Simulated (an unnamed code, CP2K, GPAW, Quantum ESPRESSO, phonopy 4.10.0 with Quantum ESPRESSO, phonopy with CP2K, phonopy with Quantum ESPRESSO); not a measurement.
# Si: vibrational entropy S against temperature, fitted and tested on a withheld row

System: Si, 2 Si in the cell, space group I4_1/amd. Cell as run: a = 3.613, b = 3.613, c = 3.613 Å, angles 97.5, 97.5, 137.6°, 2 atoms.

Method: DFT LDA, scalar-relativistic, plane waves, JTH PAW pseudopotentials (phonopy 4.10.0 with Quantum ESPRESSO 7.5). Settings shared by all rows: X LDA, P JTH PAW, cutoff 40 Ry, smearing width 0.00735 Ry, 8×8×8 k-mesh, own relaxed cell on, 2×2×2 supercell, displacement 0.02 Å, n displaced cells 1. These are harmonic frequencies at zero temperature: anharmonic shifts and linewidths and thermal expansion are left out. The q mesh stands for a supercell only 7.2 Å across, so branches between the solved wavevectors are rough. The structure comes from a database and need not be the phase that is stable at ambient conditions.

Harmonic thermodynamic functions per atom, summed by phonopy over a mesh off the zone centre; melting is ignored.

Computed values, one withheld:

```
temperature (K)  vibrational entropy S (J/mol-atom/K)
              0                                  0.00
             50                                  1.73
            100                                  7.29
            200                                 18.59
            300                                     ?
            400                                 33.84
            500                                 39.14
            600                                 43.54
            700                                 47.29
            800                                 50.57
            900                                 53.46
           1000                                 56.06
```

Fit the rows given and predict the vibrational entropy S at temperature = 300 K.

**Law.** At high temperature the harmonic entropy is S = 3R [ln(T/θ₀) + 1] + b/T², with kθ₀ the geometric mean of ħω, so S − 3R ln T is a straight line in 1/T² (3R = 24.943 J/(mol K), T in K). Only rows from 300 K up are used. In symbols, S − 3R ln T = c0 + c1 (10⁴/T²), with vibrational entropy S in J/mol-atom/K.

**Fit.** Least squares on 7 rows: the means are 0.026951 for 10⁴/T² and -116.035 for S − 3R ln T; the sums about the means are Sxx = 0.00210642 and Sxy = 0.0254928. So c1 = Sxy/Sxx = 12.1024 and c0 = -116.035 − c1 × 0.026951 = -116.361.

```csv
temperature (K),10⁴/T²,S − 3R ln T,computed,fit,computed − fit
400,0.0625,-115.6075,33.84,33.843,-0.003
500,0.04,-115.8735,39.14,39.137,0.003
600,0.027778,-116.0212,43.54,43.536,0.004
700,0.020408,-116.1162,47.29,47.292,-0.002
800,0.015625,-116.1669,50.57,50.565,0.005
900,0.012346,-116.2149,53.46,53.463,-0.003
1000,0.01,-116.2429,56.06,56.063,-0.003
```

The intercept is 3R (1 − ln θ₀), so θ₀ = exp(1 − c0/3R) = 289 K, or 201 cm⁻¹.

**Prediction.** At temperature = 300 K, 10⁴/T² = 0.11111, the fit gives S − 3R ln T = -115.0163, so the law predicts 27.255 J/mol-atom/K. The computed value is 27.22 J/mol-atom/K, 0.035 below the prediction (0.1 % of it). The row lies beyond the fitted rows, so this is an extrapolation.

So the prediction fails: the law follows the fitted rows but not this one.

The run (Quantum ESPRESSO, forces on displaced supercells, LDA, Si, 2 atoms in the unit cell, k-mesh 8×8×8, supercell 2×2×2) took 15 min on 4 threads of Arm Neoverse V1, shared host.

[Host names and launcher messages were left out of these logs when they were recorded.]

[Logs are printed without paths, hosts, clocks, repeated set-up lines and the standing remarks that a program may print on its own settings, such as how far it seeks lower states.]

[Hosts, paths, dates, database ids (printed as entryN), source tags and the programs' standing remarks are cut or masked in the printed files.]
